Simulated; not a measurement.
# Moving the knobs of a GW run on ZrS3 (layers cut from the bulk crystal)

A base run on ZrS3 (layers cut from the bulk crystal), then changed inputs.

Calculated with an electronic-structure code; G0W0 on PBE, plane waves, PAW; PAW set soft_1.

### 1. Starting point

The cell holds 8 atoms: 6 S and 2 Zr. Its edges and angles: a = 5.109 Å, b = 3.612 Å, c = 35.000 Å, α = 90.0°, β = 90.0°, γ = 90.0°. It derives from ZrS3. Vacuum lies along c.

The structure was relaxed with PBE-D3(BJ). The runs that relaxed it are not among those shown. The Coulomb interaction is cut off across the vacuum.

### 2. The base run: 4×4×1 mesh, 205 empty bands, screening to 27 eV, PAW set soft_1 files

Now the one-shot GW correction: screening in the RPA, then the self-energy of the levels asked for. This step takes PAW set soft_1 files.

Input file input.yaml:

```yaml
crystal:
  lattice:
    - [5.1089150974, 0.0, 0.0]
    - [0.0, 3.6117255699, 0.0]
    - [0.0, 0.0, 35.0]
  atoms:
    - { symbol: S, position: [0.8797050405, 0.75, 0.4157872515] }
    - { symbol: S, position: [0.4714491674, 0.75, 0.4158064238] }
    - { symbol: Zr, position: [0.6756376397, 0.25, 0.4605983688] }
    - { symbol: S, position: [0.175629567, 0.25, 0.4859499107] }
    - { symbol: S, position: [0.675641243, 0.75, 0.5140500893] }
    - { symbol: Zr, position: [0.1756331703, 0.75, 0.5394016312] }
    - { symbol: S, position: [0.3798216426, 0.25, 0.5841935762] }
    - { symbol: S, position: [0.9715657695, 0.25, 0.5842127485] }
  periodic: [true, true, false]
kpoints:
  mp_grid: { grid: [4, 4, 1] }
hamiltonian:
  xc: pbe
  pseudopotentials: { kind: paw, paw: { folder: soft_1 } }
scf:
  occupations: { method: fixed }
gw:
  n_empty_bands: 205
  ecut_chi: 27.0
  qp_bands: [v2, c2]
  qp_kpoints: band_edges
  screening: { model: contour_deformation }
```

Launch:

```bash
$ dft run input.yaml --threads 4 --pin off --max-ram 17510MiB --backend cpu --events-out ev --progress --plain --runs-dir out
```

Numbers of over 12 decimals in the logs are rounded to 6 here.

Output:

```text
Engine: dft, aarch64-unknown-linux-gnu
Pseudopotentials: kind: paw
Pseudopotential: S, paw, valence charge 6, recommended cutoff 420 eV (normal), soft_1/S.paw
Pseudopotential: Zr, paw, valence charge 12, recommended cutoff 420 eV (normal), soft_1/Zr.paw
Functional definition: PBE
  parameter kappa = 0.804
  parameter beta = 0.066725
  exchange = pbe_x(kappa = kappa, mu = beta*pi^2/3)
  correlation = pbe_c(beta = beta)
Crystal: 8 atoms, lattice volume = 645.820 Å³
Basis set: ecut = 420 eV, 12585 PW (Γ)
Bands: 38, of which v1, the nominal top of the filled ones, is band 30 counted from 1 (29 counted from 0)
Symmetry: 4 space group operations
Space group: P21/m (ITA 11), of the structure as read, at distance tolerance 8.6e-5 Å
k-points: 9 of 16
Non-local potential: S, projectors of the file, l = 0: 2, l = 1: 2, l = 2: 1
Non-local potential: Zr, projectors of the file, l = 0: 3, l = 1: 2, l = 2: 2, l = 3: 1
PAW form: soft (Blöchl's): semilocal exchange-correlation on the pseudo side does not see the compensation charge
PAW one-centre angular grid: S, 110 points (default); XC on 64 Gauss nodes
PAW one-centre angular grid: Zr, 590 points (default); XC on 64 Gauss nodes
Initial density: superposition of atomic densities (neutral atoms: chi_scale 0, normalization atom)
Initial wavefunctions: pseudopotential atomic-orbital guess
Functional: x = pbe(κ = 0.804, μ = 0.219515), c = pbe(β = 0.066725)
SCF iter   1: F=—  HF=-13791.248673 eV  |F-HF|=—  |Δ(HF+E_count)|=         —  Δρ=2.28e-2  dr2=5.04e0  ethr=3.10e-3  ⟨swp⟩=7.3  Hψ=1923  notcnv=0  defer=53
preconditioner: auto → Resta (q_TF=auto, 1.836 Å⁻¹)  ε∞=2.2  [insulator: Δε(μ)=1.434 eV  Ē_g=8.883 eV  n_scr=64 (ndim 8)  ℏωp=9.7 eV  f_vac=0.718  ε∞_Penn≈2.2  vacuum switching on, ρ_ref=5.7e-3 e/Å³]
SCF iter   2: F=—  HF=-13789.936482 eV  |F-HF|=—  |Δ(HF+E_count)|=    1.31e0  Δρ=9.91e-3  dr2=5.04e-1  ethr=3.10e-3  ⟨swp⟩=4.8  Hψ=960  notcnv=0  defer=52
SCF iter   3: F=—  HF=-13789.872863 eV  |F-HF|=—  |Δ(HF+E_count)|=   6.36e-2  Δρ=4.41e-3  dr2=1.12e-1  ethr=8.39e-4  ⟨swp⟩=3.1  Hψ=532  notcnv=0  defer=54
SCF iter   4: F=—  HF=-13789.876228 eV  |F-HF|=—  |Δ(HF+E_count)|=   3.37e-3  Δρ=1.32e-3  dr2=4.20e-2  ethr=1.86e-4  ⟨swp⟩=4.1  Hψ=705  notcnv=0  defer=54
SCF iter   5: F=—  HF=-13789.872153 eV  |F-HF|=—  |Δ(HF+E_count)|=   4.08e-3  Δρ=6.47e-4  dr2=6.39e-3  ethr=7.00e-5  ⟨swp⟩=4.0  Hψ=615  notcnv=0  defer=54
SCF iter   6: F=—  HF=-13789.871821 eV  |F-HF|=—  |Δ(HF+E_count)|=   3.32e-4  Δρ=2.23e-4  dr2=4.51e-4  ethr=1.07e-5  ⟨swp⟩=3.3  Hψ=571  notcnv=0  defer=54
SCF iter   7: F=—  HF=-13789.871931 eV  |F-HF|=—  |Δ(HF+E_count)|=   1.10e-4  Δρ=4.98e-5  dr2=2.98e-5  ethr=7.52e-7  ⟨swp⟩=3.2  Hψ=703  notcnv=0  defer=54
[...]
E_vpaw       = -245.690457  (= ΣTr[D̂ρ^β])
  E_aug_tail   = -0.000048  (compensation charges beyond the density's cutoff)
  E_ewald      = 52501.979258
  E_smearing   = -0.000000  (= −TS)
  E_closure    = 0.000000  (closes the sum)
  Σ components = -13789.871931   (vs F -13789.871931, Δ=0.00e0)
--- Band table (eV; the first three rows and the last of 9) ---
  k-point 0: bands = [... 26 lower, -6.3279, -6.2771, -6.0506, -6.0426, -4.8657, -4.3425, -2.4901, -2.4764, ... 4 higher]
  k-point 1: bands = [... 26 lower, -7.0292, -6.9226, -6.5502, -6.5267, -3.6488, -3.2921, -2.3454, -2.2738, ... 4 higher]
  k-point 2: bands = [... 26 lower, -7.5727, -7.5727, -6.7323, -6.7323, -2.6031, -2.6031, -2.3655, -2.3655, ... 4 higher]
  k-point 8: bands = [... 26 lower, -7.4830, -7.4830, -6.9349, -6.9349, -4.2166, -4.2166, -2.6948, -2.6948, ... 4 higher]
--- G₀W₀: contour deformation, 6 samples at zero and on the imaginary axis and 1 off it, 16 q-points, 205 empty bands' worth ---
  eigenvalues of the whole cell's RPA ε∞ on this k-mesh (on a slab, of 1 + 4πα/V) = 1.2063, 2.8275, 3.5421; static W/v taken at q = 0 is 0.502171
  bands read: the sum over 235 bands ends inside a degenerate multiplet in 3 slots, whose members it reads at an even weight; the widest, k=2: bands 235 to 236 (counted from 1) at 1/2 each
  gw.qp_kpoints: band_edges: 3 of 9 stored k-points solved, in 1 pass; an edge of the gap read off the rows below is read off those points alone
    valence top: of the k-points left out ik 1 came nearest to being solved in a further pass, in band 30 (counted from 1, as in the quasiparticle table): it holds the edge there only if its correction is more favourable than any solved in that band by at least 0.523 eV; those differ by 0.095 eV
    conduction bottom: of the k-points left out ik 7 came nearest to being solved in a further pass, in band 31 (counted from 1, as in the quasiparticle table): it holds the edge there only if its correction is more favourable than any solved in that band by at least 0.547 eV; those differ by 0.105 eV
  `?` marks the rows in doubt; gw_qp.tsv's column doubts and the gw_qp event give each row's grounds
    ik  band        ε_KS         Σx   Σc(E_QP)       V_xc       Z   E_QP_lin       E_QP  E_QP is
     0    29     -6.0506   -18.4942     2.4826   -16.0610  0.7550    -6.0014    -6.0013  root
     0    30     -6.0426   -18.1278     2.1546   -16.0677  0.7554    -5.9484    -5.9481  root
     0    31     -4.8657    -9.2770    -3.8702   -14.2141  0.7614    -3.7035    -3.7987  root ?
     0    32     -4.3425    -9.7503    -4.1441   -15.1191  0.7523    -3.0579    -3.1179  root
     3    29     -6.2587   -18.1450     2.2632   -15.8830  0.7476    -6.2575    -6.2575  root
     3    30     -5.9584   -18.3573     2.3168   -16.0901  0.7533    -5.9089    -5.9088  root
     3    31     -4.6105    -9.5922    -3.9026   -14.6518  0.7573    -3.4012    -3.4535  root
     3    32     -4.3390    -9.8543    -4.1050   -15.1857  0.7524    -3.0527    -3.1126  root
     6    29     -6.1563   -18.2181     2.3479   -15.8701  0.7498    -6.1564    -6.1565  root
     6    30     -6.1559   -18.2181     2.3478   -15.8700  0.7498    -6.1561    -6.1562  root
     6    31     -4.5118    -9.8402    -3.6139   -14.6259  0.7555    -3.2872    -3.3400  root
     6    32     -4.5111    -9.8402    -3.6147   -14.6266  0.7555    -3.2866    -3.3394  root
[key lines of the parts left out:]
SCF converged after 10 iterations
Free energy (F): -13789.871931 eV
Fermi energy:    -5.958417 eV
```

The job ended after 69 s (4 threads of Arm Neoverse V2, shared host; peak memory 2 GiB).

This step gave:

| Quantity | Value |
| --- | --- |
| bands summed | 235 |
| plane waves in the screening matrix | 219 |
| q-points in the mesh | 16 |
| G0W0 gap on the mesh | 2.110 eV |
| k of the valence top | 0.25, 0, 0 |
| k of the conduction bottom | 0, 0, 0 |
| starting gap on the mesh | 1.093 eV |
| Z at the valence top | 0.7533 |
| Z at the conduction bottom | 0.7614 |
| least direct G0W0 gap on the computed points | 2.149 eV |

The gap on the mesh goes from 1.09 eV to 2.11 eV, a correction of +1.02 eV. The program marks an edge row as in doubt. Between the two edge states, bare exchange in place of the xc potential would open the gap by 7.20 eV, and correlation takes back 6.19 eV.

### 3. Variant: frequency model

Changes to input.yaml since step 2:

```diff
@@ -27,2 +27,2 @@
   qp_kpoints: band_edges
-  screening: { model: contour_deformation }
+  screening: { model: godby_needs }
```

Output:

```text
[...]
Crystal: 8 atoms, lattice volume = 645.820 Å³
Basis set: ecut = 420 eV, 12585 PW (Γ)
Bands: 38, of which v1, the nominal top of the filled ones, is band 30 counted from 1 (29 counted from 0)
Symmetry: 4 space group operations
[...]
k-points: 9 of 16
[...]
SCF iter   1: F=—  HF=-13791.248673 eV  |F-HF|=—  |Δ(HF+E_count)|=         —  Δρ=2.28e-2  dr2=5.04e0  ethr=3.10e-3  ⟨swp⟩=7.3  Hψ=1923  notcnv=0  defer=53
[...]
SCF iter  10: F=-13789.871931 eV  HF=-13789.871931 eV  |F-HF|=2.89e-10  |Δ(HF+E_count)|=   5.02e-8  Δρ=6.98e-7  dr2=3.56e-9  ethr=1.67e-10  ⟨swp⟩=19.2  Hψ=1963  notcnv=0
SCF 1 converged in 10 iterations: F = -13789.871931 eV  dr2 = 3.56e-9
[...]
NSCF: frozen V_eff on 9 k-points
G₀W₀ screening: q 1/9
[... further progress lines ...]
SCF converged after 10 iterations
Free energy (F): -13789.871931 eV
[...]
Internal energy: -13789.871931 eV  (E = F + TS)
E sigma→0 (E₀):  -13789.871931 eV
Fermi energy:    -5.958417 eV
[...]
--- Band table (eV; the first three rows and the last of 9) ---
  k-point 0: bands = [... 26 lower, -6.3279, -6.2771, -6.0506, -6.0426, -4.8657, -4.3425, -2.4901, -2.4764, ... 4 higher]
  k-point 1: bands = [... 26 lower, -7.0292, -6.9226, -6.5502, -6.5267, -3.6488, -3.2921, -2.3454, -2.2738, ... 4 higher]
  k-point 2: bands = [... 26 lower, -7.5727, -7.5727, -6.7323, -6.7323, -2.6031, -2.6031, -2.3655, -2.3655, ... 4 higher]
  k-point 8: bands = [... 26 lower, -7.4830, -7.4830, -6.9349, -6.9349, -4.2166, -4.2166, -2.6948, -2.6948, ... 4 higher]
--- G₀W₀: ω_p = 24.4609 eV, 16 q-points, 205 empty bands' worth ---
[...]
GN-PPA: 246908/667835 pairs with Re ω̃² < 0 across q-mesh
[...]
0    29     -6.0506   -18.4942     2.4975   -16.0610  0.7935    -5.9865    -5.9864  root
     0    30     -6.0426   -18.1278     2.1637   -16.0677  0.7947    -5.9391    -5.9390  root
     0    31     -4.8657    -9.2770    -3.7657   -14.2141  0.8005    -3.6827    -3.6942  root
     0    32     -4.3425    -9.7503    -4.0560   -15.1191  0.7962    -3.0133    -3.0298  root
     3    29     -6.2587   -18.1450     2.2631   -15.8830  0.7900    -6.2576    -6.2576  root
     3    30     -5.9584   -18.3573     2.3287   -16.0901  0.7927    -5.8970    -5.8970  root
     3    31     -4.6105    -9.5922    -3.8316   -14.6518  0.7986    -3.3688    -3.3826  root
     3    32     -4.3390    -9.8543    -4.0169   -15.1857  0.7960    -3.0086    -3.0245  root
     6    29     -6.1563   -18.2181     2.3530   -15.8701  0.7911    -6.1513    -6.1513  root
     6    30     -6.1559   -18.2181     2.3530   -15.8700  0.7909    -6.1509    -6.1509  root
     6    31     -4.5118    -9.8402    -3.5404   -14.6259  0.7962    -3.2531    -3.2666  root
     6    32     -4.5111    -9.8402    -3.5413   -14.6266  0.7961    -3.2525    -3.2661  root
```

The job ended after 81 s (4 threads; peak memory 2 GiB; 5.2 min of CPU time).

The G0W0 gap on the mesh is 2.203 eV.

Against the base:

```csv
setting,base,variant
frequency model,contour deformation,plasmon pole
```

```csv
quantity,variant,base
starting gap on the mesh,1.093,1.093
G0W0 gap on the mesh,2.203,2.110
least direct G0W0 gap on the computed points,2.245,2.149
Z at the valence top,0.793,0.753
Z at the conduction bottom,0.801,0.761
```

### 4. Results

* base: 2.11 eV, 69 s
* frequency model: 2.20 eV, 81 s

**Reading.** Frequency model: the gap moves by +0.09 eV. All runs here use a coarse mesh and modest cutoffs; they test settings and are not final values. Mesh or cutoff lie under what a gap needs, so these runs test behaviour and cost; their gaps are not to be quoted. The mesh in the plane is coarse for a sheet; gap and any exciton binding can still move on denser ones. The many-body steps are scalar-relativistic: spin-orbit coupling is not in them. The program marks a band-edge row as in doubt, so the gap is less sure than its digits.

[Paths, hosts, dates, memory and timing lines, banners, echoed tables and standing remarks are left out of the program output.]

[Logs are printed without paths, hosts, clocks, repeated set-up lines and the standing remarks that a program may print on its own settings, such as how far it seeks lower states.]

[Runs of the session that timed out or met a known fault of the program may be left out.]

[Cells called generated may have been cut or substituted from an entry of the Crystallography Open Database or the Materials Project.]

[Hosts, paths, dates, database ids (printed as entryN), source tags and the programs' standing remarks are cut or masked in the printed files.]
